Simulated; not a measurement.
# V_Al-Bi_N in AlN (F-43m), charge 0

Wanted: the geometry of V_Al-Bi_N at charge 0 in AlN (F-43m), and the states that it brings. We take a cell of 54 host atoms with 1 site emptied and Bi put on another atom's site.

Calculated with an electronic-structure code; plane-wave PAW DFT, r2SCAN; relaxation and single points of a defect supercell.

## (1) The structure

The cell holds 53 atoms: 26 Al, 26 N and 1 Bi. Cell: a = 9.269 Å, b = 9.269 Å, c = 9.269 Å, α = 60.0°, β = 60.0°, γ = 60.0°. It derives from AlN (space group F-43m). Nearest the centre at fractional (0.375, 0.542, 0.708): Bi30 at 0.95 Å, Al29 at 2.38 Å, N34 at 2.38 Å, Al46 at 2.38 Å, Al25 at 2.38 Å, N18 at 2.38 Å, N35 at 2.38 Å, N28 at 3.23 Å.

As a file:

```xyz
53
Lattice="0.0000 6.5542 6.5542 6.5542 0.0000 6.5542 6.5542 6.5542 0.0000" Properties=species:S:1:pos:R:3 pbc="T T T"
Al    0.0000    0.0000    0.0000
N     1.0924    1.0924    1.0924
Al    2.1847    2.1847    0.0000
N     3.2771    3.2771    1.0924
Al    4.3695    4.3695    0.0000
N     5.4618    5.4618    1.0924
Al    2.1847    0.0000    2.1847
N     3.2771    1.0924    3.2771
Al    4.3695    2.1847    2.1847
N     5.4618    3.2771    3.2771
Al    6.5542    4.3695    2.1847
N     7.6466    5.4618    3.2771
Al    4.3695    0.0000    4.3695
N     5.4618    1.0924    5.4618
Al    6.5542    2.1847    4.3695
N     7.6466    3.2771    5.4618
Al    8.7389    4.3695    4.3695
N     9.8313    5.4618    5.4618
Al    0.0000    2.1847    2.1847
N     1.0924    3.2771    3.2771
Al    2.1847    4.3695    2.1847
N     3.2771    5.4618    3.2771
Al    4.3695    6.5542    2.1847
N     5.4618    7.6466    3.2771
Al    2.1847    2.1847    4.3695
N     3.2771    3.2771    5.4618
Al    4.3695    4.3695    4.3695
N     5.4618    5.4618    5.4618
Al    6.5542    6.5542    4.3695
Bi    7.6466    7.6466    5.4618
Al    4.3695    2.1847    6.5542
N     5.4618    3.2771    7.6466
Al    6.5542    4.3695    6.5542
N     7.6466    5.4618    7.6466
N     9.8313    7.6466    7.6466
Al    0.0000    4.3695    4.3695
N     1.0924    5.4618    5.4618
Al    2.1847    6.5542    4.3695
N     3.2771    7.6466    5.4618
Al    4.3695    8.7389    4.3695
N     5.4618    9.8313    5.4618
Al    2.1847    4.3695    6.5542
N     3.2771    5.4618    7.6466
Al    4.3695    6.5542    6.5542
N     5.4618    7.6466    7.6466
Al    6.5542    8.7389    6.5542
N     7.6466    9.8313    7.6466
Al    4.3695    4.3695    8.7389
N     5.4618    5.4618    9.8313
Al    6.5542    6.5542    8.7389
N     7.6466    7.6466    9.8313
Al    8.7389    8.7389    8.7389
N     9.8313    9.8313    9.8313
```

The host's dielectric constants go in as inputs: 4.64 for the electrons alone, 8.51 with the ions, computed on the host (DFPT, PBEsol, on the r2SCAN cell), and a cell off the functional's own equilibrium shifts the ionic part.

The cell's shortest repeat is 9.3 Å.

The run is spin-polarised, with the moment locked to 1 μB.

## (2) Geometry, r2SCAN

Each atom starts 0.05 Å or so off its site in a random direction: a symmetric start keeps its symmetry, and would miss off-centre moves and Jahn–Teller distortions. Forces are taken at one point at (¼, ¼, ¼). The electron count is odd, so at least one spin is unpaired; this run locks the moment at 1 μB.

File q0_M1.relax/input.yaml:

```yaml
crystal:
  lattice:
    - [0.0, 2.18472995, 2.18472995]
    - [2.18472995, 0.0, 2.18472995]
    - [2.18472995, 2.18472995, 0.0]
  atoms:
    - { symbol: Al, position: [0.0, 0.0, 0.0] }
    - { symbol: "N", position: [0.25, 0.25, 0.25] }
  supercell: [3, 3, 3]
  defects: [{ vacancy: 34 }, { substitution: { at: 29, symbol: Bi } }]
basis:
  ecutwfc: 500
  xc_grid: 2
hamiltonian:
  xc: r2scan
  pseudopotentials: { kind: paw, paw: { folder: soft_1 } }
kpoints:
  mp_grid: { grid: [1, 1, 1], shift: [0.25, 0.25, 0.25] }
magnetization:
  spin_polarized: true
  initial_magnetization: 1
  spin_locking: { lock_magnetization: hard }
scf:
  occupations: { method: fixed }
  max_iter: 80
output:
  forces: true
  charged_corrections:
    epsilon: 4.64
    static_epsilon: 8.51
    defect_position: [0.375, 0.541667, 0.708333]
relax:
  f_tol: 0.02
  max_steps: 80
  random_displacement: { amplitude: 0.05, seed: 6374 }
checkpoint:
  write: "../q0_M1.relax.run"
  compress: false
  write_wavefunctions: true
  write_every: 100000
```

The run is started by

```sh
$ dft run input.yaml --threads 4 --pin off --max-ram 7536MiB --backend cpu --events-out ev --progress --plain --runs-dir out
```

Numbers of over 12 decimals in the logs are rounded to 6 here.

Output:

```text
[... repeated set-up lines and file paths are left out, and long positions are rounded to six places ...]
Warning: This run holds its total moment fixed (magnetization.spin_locking.lock_magnetization: hard) and mixes its density by anderson or broyden (scf.mixing.algorithm, typed or taken by auto). [...]
Engine: dft, aarch64-unknown-linux-gnu
Pseudopotentials: kind: paw
Pseudopotential: Al, paw, valence charge 3, recommended cutoff 500 eV (meta_gga), soft_1/Al.paw
Pseudopotential: N, paw, valence charge 5, recommended cutoff 500 eV (meta_gga), soft_1/N.paw
Pseudopotential: Bi, paw, valence charge 15, recommended cutoff 500 eV (meta_gga), soft_1/Bi.paw
Functional definition: r2SCAN
  parameter k0 = 0.174
  parameter k1 = 0.065
  parameter a1 = 4.9479
  exchange = r2scan_x(k0 = k0, k1 = k1, a1 = a1)
  correlation = r2scan_c
Crystal: 53 atoms, lattice volume = 563.102 Å³
Basis set: ecut = 500 eV, 14331 PW (Γ), exchange–correlation on 144×144×144 points (8 copies of the dense FFT grid, shifted against one another)
Bands: 165, of which v1, the nominal top of the filled ones, is band 112 counted from 1 (111 counted from 0)
Symmetry: 1 space group operations
k-points: 1
Non-local potential: Al, projectors of the file, l = 0: 2, l = 1: 2, l = 2: 1
Non-local potential: N, projectors of the file, l = 0: 2, l = 1: 2, l = 2: 1
Non-local potential: Bi, projectors of the file, l = 0: 2, l = 1: 2, l = 2: 2, l = 3: 1
PAW form: soft (Blöchl's): semilocal exchange-correlation on the pseudo side does not see the compensation charge
PAW frozen core: Al, regenerated for the run's functional (the file was generated under x = pbe(κ = 0.804, μ = 0.219515), c = pbe(β = 0.066725))
PAW frozen core: N, regenerated for the run's functional (the file was generated under x = pbe(κ = 0.804, μ = 0.219515), c = pbe(β = 0.066725))
PAW frozen core: Bi, regenerated for the run's functional (the file was generated under x = pbe(κ = 0.804, μ = 0.219515), c = pbe(β = 0.066725))
PAW one-centre angular grid: Al, 302 points (default); XC on 160 Gauss nodes
PAW one-centre angular grid: N, 302 points (default); XC on 160 Gauss nodes
PAW one-centre angular grid: Bi, 590 points (default); XC on 160 Gauss nodes
Initial density: superposition of atomic densities (chi_scale 0.1, normalization cell, long waves kept (reshape's long-wave potential 0.24 eV rms))
Starting moments: Σ|m| = 1 μB on 53 of 53 sites
Initial wavefunctions: pseudopotential atomic-orbital guess
Functional: x = r2scan, c = r2scan; τ floored in thin density (d = 2e-4 eV/Å³)
SCF iter   1: F=—  HF=-36547.306132 eV  |F-HF|=—  |Δ(HF+E_count)|=         —  Δρ=6.61e-2 (↑6.56e-2 ↓6.61e-2)  dr2=1.19e2  dr2_τ=3.47e0  dr2_m=2.49e-1  M=1.000 μB ∫|m|=1.014 μB  β_m=1.20  ethr=3.10e-3  ⟨swp⟩=5.0  Hψ=1080  notcnv=0  defer=102
preconditioner: auto → Resta (q_TF=auto, 2.338 Å⁻¹)  ε∞=3.3  [insulator: Δε(μ)=0.103 eV  Ē_g=14.935 eV  n_scr=112 (ndim 8)  ℏωp=22.8 eV  f_vac=0.000  ε∞_Penn≈3.3]
spin=Collinear: Resta preconditioning applied to the charge; magnetization (m = ρ↑ − ρ↓) channel mixes plain (no charge-response kernel on spin).
SCF iter   2: F=—  HF=-36524.952916 eV  |F-HF|=—  |Δ(HF+E_count)|=    2.24e1  Δρ=3.47e-2 (↑3.47e-2 ↓3.47e-2)  dr2=3.29e1  dr2_τ=2.73e-1  dr2_m=3.59e-2  M=1.000 μB ∫|m|=1.260 μB  β_m=1.20  ethr=3.10e-3  ⟨swp⟩=3.0  Hψ=571  notcnv=0  defer=101  κ⁻¹=1.0e0(r=1)
SCF iter   3: F=—  HF=-36521.549162 eV  |F-HF|=—  |Δ(HF+E_count)|=    3.40e0  Δρ=1.82e-2 (↑1.81e-2 ↓1.82e-2)  dr2=4.94e0  dr2_τ=5.10e-2  dr2_m=6.46e-2  M=1.000 μB ∫|m|=1.970 μB  β_m=1.20  ethr=3.10e-3  ⟨swp⟩=3.0  Hψ=513  notcnv=0  defer=101  κ⁻¹=6.7e-2(r=2)
SCF iter   4: F=—  HF=-36522.142344 eV  |F-HF|=—  |Δ(HF+E_count)|=   5.93e-1  Δρ=1.27e-2 (↑1.27e-2 ↓1.18e-2)  dr2=2.08e0  dr2_τ=2.76e-2  dr2_m=3.05e-2  M=1.000 μB ∫|m|=2.549 μB  β_m=1.20  ethr=2.21e-3  ⟨swp⟩=2.0  Hψ=455  notcnv=0  defer=102  κ⁻¹=1.4e-2(r=3)
SCF iter   5: F=—  HF=-36522.196282 eV  |F-HF|=—  |Δ(HF+E_count)|=   5.39e-2  Δρ=5.67e-3 (↑5.03e-3 ↓5.67e-3)  dr2=4.47e-1  dr2_τ=7.07e-3  dr2_m=1.25e-2  M=1.000 μB ∫|m|=2.859 μB  β_m=1.20  ethr=9.33e-4  ⟨swp⟩=2.5  Hψ=405  notcnv=0  defer=103  κ⁻¹=5.7e-3(r=4)
SCF iter   6: F=—  HF=-36522.316245 eV  |F-HF|=—  |Δ(HF+E_count)|=   1.20e-1  Δρ=2.81e-3 (↑2.81e-3 ↓2.58e-3)  dr2=1.26e-1  dr2_τ=2.34e-3  dr2_m=9.62e-3  M=1.000 μB ∫|m|=2.680 μB  β_m=1.20  ethr=2.01e-4  ⟨swp⟩=3.0  Hψ=516  notcnv=0  defer=103  κ⁻¹=1.1e-3(r=5)
SCF iter   7: F=—  HF=-36522.338840 eV  |F-HF|=—  |Δ(HF+E_count)|=   2.26e-2  Δρ=1.81e-3 (↑1.81e-3 ↓1.44e-3)  dr2=4.47e-2  dr2_τ=7.69e-4  dr2_m=2.68e-3  M=1.000 μB ∫|m|=2.616 μB  β_m=1.20  ethr=5.64e-5  ⟨swp⟩=2.5  Hψ=408  notcnv=0  defer=103  κ⁻¹=4.6e-4(r=6)
SCF iter   8: F=—  HF=-36522.349601 eV  |F-HF|=—  |Δ(HF+E_count)|=   1.08e-2  Δρ=6.69e-4 (↑6.69e-4 ↓5.92e-4)  dr2=5.61e-3  dr2_τ=8.36e-5  dr2_m=1.83e-4  M=1.000 μB ∫|m|=2.585 μB  β_m=1.20  ethr=2.00e-5  ⟨swp⟩=2.5  Hψ=443  notcnv=0  defer=103  κ⁻¹=3.9e-5(r=7)
SCF iter   9: F=—  HF=-36522.350740 eV  |F-HF|=—  |Δ(HF+E_count)|=   1.14e-3  Δρ=3.30e-4 (↑3.07e-4 ↓3.30e-4)  dr2=1.38e-3  dr2_τ=1.93e-5  dr2_m=1.93e-5  M=1.000 μB ∫|m|=2.570 μB  β_m=1.20  ethr=2.51e-6  ⟨swp⟩=2.0  Hψ=499  notcnv=0  defer=103  κ⁻¹=1.2e-5(r=8)
SCF iter  10: F=—  HF=-36522.350991 eV  |F-HF|=—  |Δ(HF+E_count)|=   2.51e-4  Δρ=1.76e-4 (↑1.76e-4 ↓1.66e-4)  dr2=3.91e-4  dr2_τ=6.35e-6  dr2_m=2.20e-5  M=1.000 μB ∫|m|=2.567 μB  β_m=1.20  ethr=6.21e-7  ⟨swp⟩=2.0  Hψ=401  notcnv=0  defer=103  κ⁻¹=6.7e-6(r=8)
SCF iter  11: F=—  HF=-36522.351112 eV  |F-HF|=—  |Δ(HF+E_count)|=   1.21e-4  Δρ=6.91e-5 (↑6.91e-5 ↓5.96e-5)  dr2=7.84e-5  dr2_τ=1.03e-6  dr2_m=4.73e-6  M=1.000 μB ∫|m|=2.571 μB  β_m=1.20  ethr=1.75e-7  ⟨swp⟩=2.0  Hψ=426  notcnv=0  defer=103  κ⁻¹=1.7e-5(r=8)
SCF iter  12: F=—  HF=-36522.351129 eV  |F-HF|=—  |Δ(HF+E_count)|=   1.65e-5  Δρ=3.95e-5 (↑3.59e-5 ↓3.95e-5)  dr2=2.48e-5  dr2_τ=2.91e-7  dr2_m=6.37e-7  M=1.000 μB ∫|m|=2.572 μB  β_m=1.20  ethr=3.52e-8  ⟨swp⟩=2.0  Hψ=397  notcnv=0  defer=103  κ⁻¹=8.7e-6(r=8)
SCF iter  13: F=-36522.351134 eV  HF=-36522.351134 eV  |F-HF|=3.62e-7  |Δ(HF+E_count)|=   4.80e-6  Δρ=1.81e-5 (↑1.81e-5 ↓1.79e-5)  dr2=5.41e-6  dr2_τ=7.74e-8  dr2_m=9.04e-8  M=1.000 μB ∫|m|=2.571 μB  ethr=4.48e-9  ⟨swp⟩=4.0  Hψ=830  notcnv=0
SCF 1 converged in 13 iterations: F = -36522.351134 eV  dr2 = 5.41e-6
  greatest PAW one-centre occupation: 0.988 electrons in one spin orbital (limit 2), on the Bi atom at site 29 (counted from 0), in its partial waves of l = 2
[...]
relax step   8: F+E_penalty+E_count = -36541.82455890 eV  Δ(F+E_penalty+E_count) = +6.419e-3 eV  max|allowed force component| = 3.305e-1 eV/Å  Δτ_max = 0.0797 Å  (10 SCF iters, dr2 threshold 1.16e-6 eV, rejected (line search))
relax step   9: F+E_penalty+E_count = -36541.84784217 eV  Δ(F+E_penalty+E_count) = -1.686e-2 eV  max|allowed force component| = 4.303e-2 eV/Å  Δτ_max = 0.0389 Å  (11 SCF iters, accepted)
relax step  10: F+E_penalty+E_count = -36541.84851350 eV  Δ(F+E_penalty+E_count) = -6.713e-4 eV  max|allowed force component| = 3.889e-2 eV/Å  Δτ_max = 0.0146 Å  (9 SCF iters, accepted)
SCF iter   1: F=—  HF=-36541.848818 eV  |F-HF|=—  |Δ(HF+E_count)|=         —  Δρ=7.91e-5 (↑7.91e-5 ↓6.39e-5)  dr2=9.09e-5  dr2_τ=8.25e-5  dr2_m=5.44e-6  M=1.000 μB ∫|m|=2.034 μB  β_m=1.20  ethr=4.07e-7  ⟨swp⟩=4.5  Hψ=659  notcnv=0  defer=103
SCF iter   2: F=—  HF=-36541.848696 eV  |F-HF|=—  |Δ(HF+E_count)|=   1.23e-4  Δρ=4.71e-5 (↑4.71e-5 ↓4.21e-5)  dr2=4.07e-5  dr2_τ=1.97e-7  dr2_m=4.50e-7  M=1.000 μB ∫|m|=2.036 μB  β_m=1.20  ethr=4.08e-8  ⟨swp⟩=2.0  Hψ=569  notcnv=0  defer=98  κ⁻¹=1.0e0(r=1)
SCF iter   3: F=—  HF=-36541.848692 eV  |F-HF|=—  |Δ(HF+E_count)|=   3.35e-6  Δρ=2.63e-5 (↑2.63e-5 ↓2.54e-5)  dr2=1.37e-5  dr2_τ=6.87e-8  dr2_m=7.59e-8  M=1.000 μB ∫|m|=2.038 μB  β_m=1.20  ethr=1.83e-8  ⟨swp⟩=2.0  Hψ=422  notcnv=0  defer=98  κ⁻¹=8.8e-2(r=2)
SCF iter   4: F=—  HF=-36541.848692 eV  |F-HF|=—  |Δ(HF+E_count)|=   5.82e-7  Δρ=1.14e-5 (↑1.12e-5 ↓1.14e-5)  dr2=2.59e-6  dr2_τ=1.73e-8  dr2_m=1.39e-8  M=1.000 μB ∫|m|=2.039 μB  β_m=1.20  ethr=6.13e-9  ⟨swp⟩=2.0  Hψ=454  notcnv=0  defer=98  κ⁻¹=8.0e-3(r=3)
SCF iter   5: F=—  HF=-36541.848692 eV  |F-HF|=—  |Δ(HF+E_count)|=   4.72e-7  Δρ=4.83e-6 (↑4.83e-6 ↓4.43e-6)  dr2=3.37e-7  dr2_τ=2.35e-9  dr2_m=1.01e-8  M=1.000 μB ∫|m|=2.039 μB  β_m=1.20  ethr=1.16e-9  ⟨swp⟩=2.0  Hψ=452  notcnv=0  defer=98  κ⁻¹=2.0e-3(r=4)
SCF iter   6: F=—  HF=-36541.848692 eV  |F-HF|=—  |Δ(HF+E_count)|=   1.10e-7  Δρ=2.72e-6 (↑2.67e-6 ↓2.72e-6)  dr2=1.18e-7  dr2_τ=7.50e-10  dr2_m=1.31e-9  M=1.000 μB ∫|m|=2.039 μB  β_m=1.20  ethr=4.48e-11  ⟨swp⟩=4.0  Hψ=945  notcnv=0  κ⁻¹=4.8e-4(r=5)
SCF iter   7: F=-36541.848692 eV  HF=-36541.848692 eV  |F-HF|=5.74e-9  |Δ(HF+E_count)|=   2.74e-8  Δρ=9.58e-7 (↑8.95e-7 ↓9.58e-7)  dr2=1.56e-8  dr2_τ=1.24e-10  dr2_m=3.59e-10  M=1.000 μB ∫|m|=2.039 μB  ethr=4.48e-11  ⟨swp⟩=3.5  Hψ=864  notcnv=0
SCF 11 converged in 7 iterations: F = -36541.848692 eV  dr2 = 1.56e-8
relax step  11: F+E_penalty+E_count = -36541.84869237 eV  Δ(F+E_penalty+E_count) = -1.789e-4 eV  max|allowed force component| = 7.335e-3 eV/Å  Δτ_max = 0.0030 Å  (7 SCF iters, accepted)
NSCF: frozen V_eff on 1 k-points
the band table was solved once a step of the walk had ended and its energy, with any forces and stress, was formed, with the checks that follow a solve (1876 applications of the Hamiltonian). They found nothing against the state; [...]
iter 1 solved again at ethr=7.00e-12 eV; its pass at ethr=3.10e-3 eV (dr2=1.56e-8 eV) is discarded
SCF iter   1: F=—  HF=-36541.848692 eV  |F-HF|=—  |Δ(HF+E_count)|=         —  Δρ=9.59e-7 (↑8.95e-7 ↓9.59e-7)  dr2=1.56e-8  dr2_τ=1.23e-10  dr2_m=3.59e-10  M=1.000 μB ∫|m|=2.039 μB  β_m=1.20  ethr=7.00e-12  ⟨swp⟩=1.0  Hψ=918  notcnv=0
SCF iter   2: F=-36541.848692 eV  HF=-36541.848692 eV  |F-HF|=3.78e-9  |Δ(HF+E_count)|=   5.11e-9  Δρ=6.74e-7 (↑6.44e-7 ↓6.74e-7)  dr2=8.38e-9  dr2_τ=4.91e-11  dr2_m=2.79e-11  M=1.000 μB ∫|m|=2.039 μB  ethr=6.99e-12  ⟨swp⟩=3.0  Hψ=643  notcnv=0
SCF 12 converged in 2 iterations: F = -36541.848692 eV  dr2 = 8.38e-9
NSCF: frozen V_eff on 1 k-points
the band table was solved once a step of the walk had ended and its energy, with any forces and stress, was formed, with the checks that follow a solve (1294 applications of the Hamiltonian). They found nothing against the state; [...]
SCF converged after 2 iterations
Stability not checked: this state was not tested for a lower state beside it, because the mixer in use, unlike msr1, does not test its closes by its own steps (another_mixer; see scf.mixing.algorithm and scf.lower_state_search)
Magnetization: 1.0000 μB (112.0000 up, 111.0000 down)
Absolute magnetization: 2.0484 μB (∫|ρ↑−ρ↓|, with the PAW one-centre terms)
Spin contamination: 0.3991 ħ² per cell (⟨S²⟩ above its minimum at these occupations)
Per-site moments (μB) at R_I (Å): [(0.000138208, 0.779723), (7.474512176208081e-5, 0.777888), (-5.7972357909269825e-6, 0.778877), [... 50 left out ...]
Free energy (F): -36541.848692 eV
Harris-Foulkes:  -36541.848692 eV  (|F-HF|=3.78e-9)
Internal energy: -36541.848692 eV  (E = F + TS)
E sigma→0 (E₀):  -36541.848692 eV
Fermi energy:    9.775896 (↑ 9.775896, ↓ 9.723862) eV
--- Per-component energies (eV) ---
  E_band       = 255.787489
  E_kinetic    = 4378.252635
  E_local      = -6889.132841  (includes V_loc(G=0)·N_el)
  E_nonlocal   = 1547.502457
  E_hartree    = 2603.125793
  E_xc         = -2646.012230
  E_vxc        = -3208.204261  (∫ρ·V_xc dr)
  E_paw        = -26424.220590  (= ΣΔE_a)
  E_vpaw       = -951.399135  (= ΣTr[D̂ρ^β])
  E_aug_tail   = 0.000028  (compensation charges beyond the density's cutoff)
  E_vtau       = 172.517301  (kinetic-family band-sum trace: ∫τ·v_τ [+ j·A + Jᵃ·Aᵃ] dr)
  E_ewald      = -9109.907811
  E_core_change = -1.456134  (= ΣΔE_core)
  E_smearing   = -0.000000  (= −TS)
  E_closure    = -0.000000  (closes the sum)
  Σ components = -36541.848692   (vs F -36541.848692, Δ=0.00e0)
--- Forces (eV/Å), atoms counted from 1 ---
  atom   1  Al    -0.00012612    -0.00225610    -0.00013868
  atom   2  N      0.00057424    -0.00016452     0.00059101
  [... 10 atoms left out ...]
  atom  13  Al     0.00042909    -0.00260459     0.00095744
  [... 4 atoms left out ...]
  atom  18  N      0.00742768    -0.00157153    -0.00540592
  [... 6 atoms left out ...]
  atom  25  Al    -0.00423133     0.00729276    -0.00225230
  [... 3 atoms left out ...]
  atom  29  Al    -0.00479545     0.00616037    -0.00506320
  atom  30  Bi     0.00356841    -0.00414572     0.00435597
  atom  31  Al     0.00153503     0.00118842    -0.00137281
  [... 2 atoms left out ...]
  atom  34  N     -0.00396948     0.00179340     0.00481480
  atom  35  N     -0.00056133     0.00145986     0.00077063
  [... 10 atoms left out ...]
  atom  46  Al    -0.00133189     0.00714603    -0.00748663
  [... 5 atoms left out ...]
  atom  52  Al     0.00014053     0.00046822    -0.00012897
  [... 1 atom left out ...]
  max |Σ_I F_I| component: 2.45e-2 eV/Å
--- Band table (eV) ---
  k-point 0 ↑: bands = ["-14.1246", "-14.0494", "-13.9747", "-13.9333", [... 157 left out ...] "18.5702", "18.6765", "18.7181", "18.9243"]
  k-point 0 ↓: bands = ["-14.0318", "-14.0043", "-13.9533", "-13.8825", [... 157 left out ...] "18.5754", "18.7338", "18.7364", "18.9508"]
--- Relaxed structure (11 steps of the walk, 10 accepted, 0 SCFs on fresh bases) ---
  F+E_penalty+E_count = -36541.84869237 eV   max|allowed force component| = 7.335e-3 eV/Å
  atoms:
    - { symbol: Al, position: [0.000619, -0.005249, 0.002773] }
    - { symbol: N, position: [0.082843, 0.079943, 0.085970] }
    [... 10 atoms left out ...]
    - { symbol: Al, position: [-0.003247, 0.664336, 0.005696] }
    [... 4 atoms left out ...]
    - { symbol: N, position: [0.059956, 0.752507, 0.762420] }
    [... 6 atoms left out ...]
    - { symbol: Al, position: [0.323125, 0.330211, 0.027018] }
    [... 3 atoms left out ...]
    - { symbol: Al, position: [0.317942, 0.331999, 0.653012] }
    - { symbol: Bi, position: [0.361350, 0.568450, 0.696226] }
    - { symbol: Al, position: [0.334016, 0.665609, 0.002685] }
    [... 2 atoms left out ...]
    - { symbol: N, position: [0.427374, 0.752611, 0.394783] }
    - { symbol: N, position: [0.424943, 0.755712, 0.760057] }
    [... 10 atoms left out ...]
    - { symbol: Al, position: [0.692073, 0.330241, 0.658101] }
    [... 5 atoms left out ...]
    - { symbol: Al, position: [0.667607, 0.665605, 0.669095] }
    [... 1 atom left out ...]
```

Elapsed: 3.7 min, on 4 threads of Arm Neoverse V1, shared host; peak memory 1.9 GiB; 15 min of CPU time.

The steps of the relaxation:

```csv
step,energy less that of the first step (eV),largest force component (eV/Å)
1,0.0000,14.9460
2,-11.7031,7.2675
3,-15.8823,5.1389
4,-18.0337,3.4019
5,-18.9932,1.6328
6,-19.3829,0.3098
7,-19.4798,0.1363
8,-19.4734,0.3305
9,-19.4967,0.0430
10,-19.4974,0.0389
11,-19.4976,0.0073
```

Relaxation step 8 was tried and not accepted.

The atoms that moved most (Å, from the sites as typed, ahead of the random displacement, the mean shift of all atoms taken out):

```csv
atom,dx,dy,dz,length
Bi30,0.636,-0.714,0.637,1.149
Al29,-0.105,-0.189,-0.105,0.240
Al46,-0.083,0.112,0.151,0.205
Al25,0.150,0.112,-0.082,0.205
N35,0.097,0.122,0.097,0.183
N34,-0.133,-0.072,0.092,0.177
N18,0.092,-0.070,-0.132,0.175
N12,-0.006,-0.030,-0.089,0.094
```

The largest force component ends at 0.0073 eV/Å, within the tolerance of 0.02 eV/Å. The energy fell by 19.50 eV, counted from the randomly displaced start.

The atoms nearest to the centre after the run:

```csv
atom,distance (Å)
Bi30,0.213
N34,2.522
N18,2.531
N35,2.544
Al46,2.545
Al25,2.556
Al29,2.572
Al52,3.243
Al33,3.247
Al50,3.251
Al31,3.251
Al17,3.254
Al13,3.266
N45,3.281
N47,3.296
N8,3.296
```

(Part 1 of 2 ends here.)

[Logs are printed without paths, hosts, clocks, repeated set-up lines and the standing remarks that a program may print on its own settings, such as how far it seeks lower states.]

[Hosts, paths, dates, database ids (printed as entryN), source tags and the programs' standing remarks are cut or masked in the printed files.]

[A defect's name tells the site on which it was built; relaxed atoms can leave that site.]

[For some hosts the program warned that the k-mesh of the response run may be too coarse for force constants and the static dielectric constant; such warnings are not shown here.]
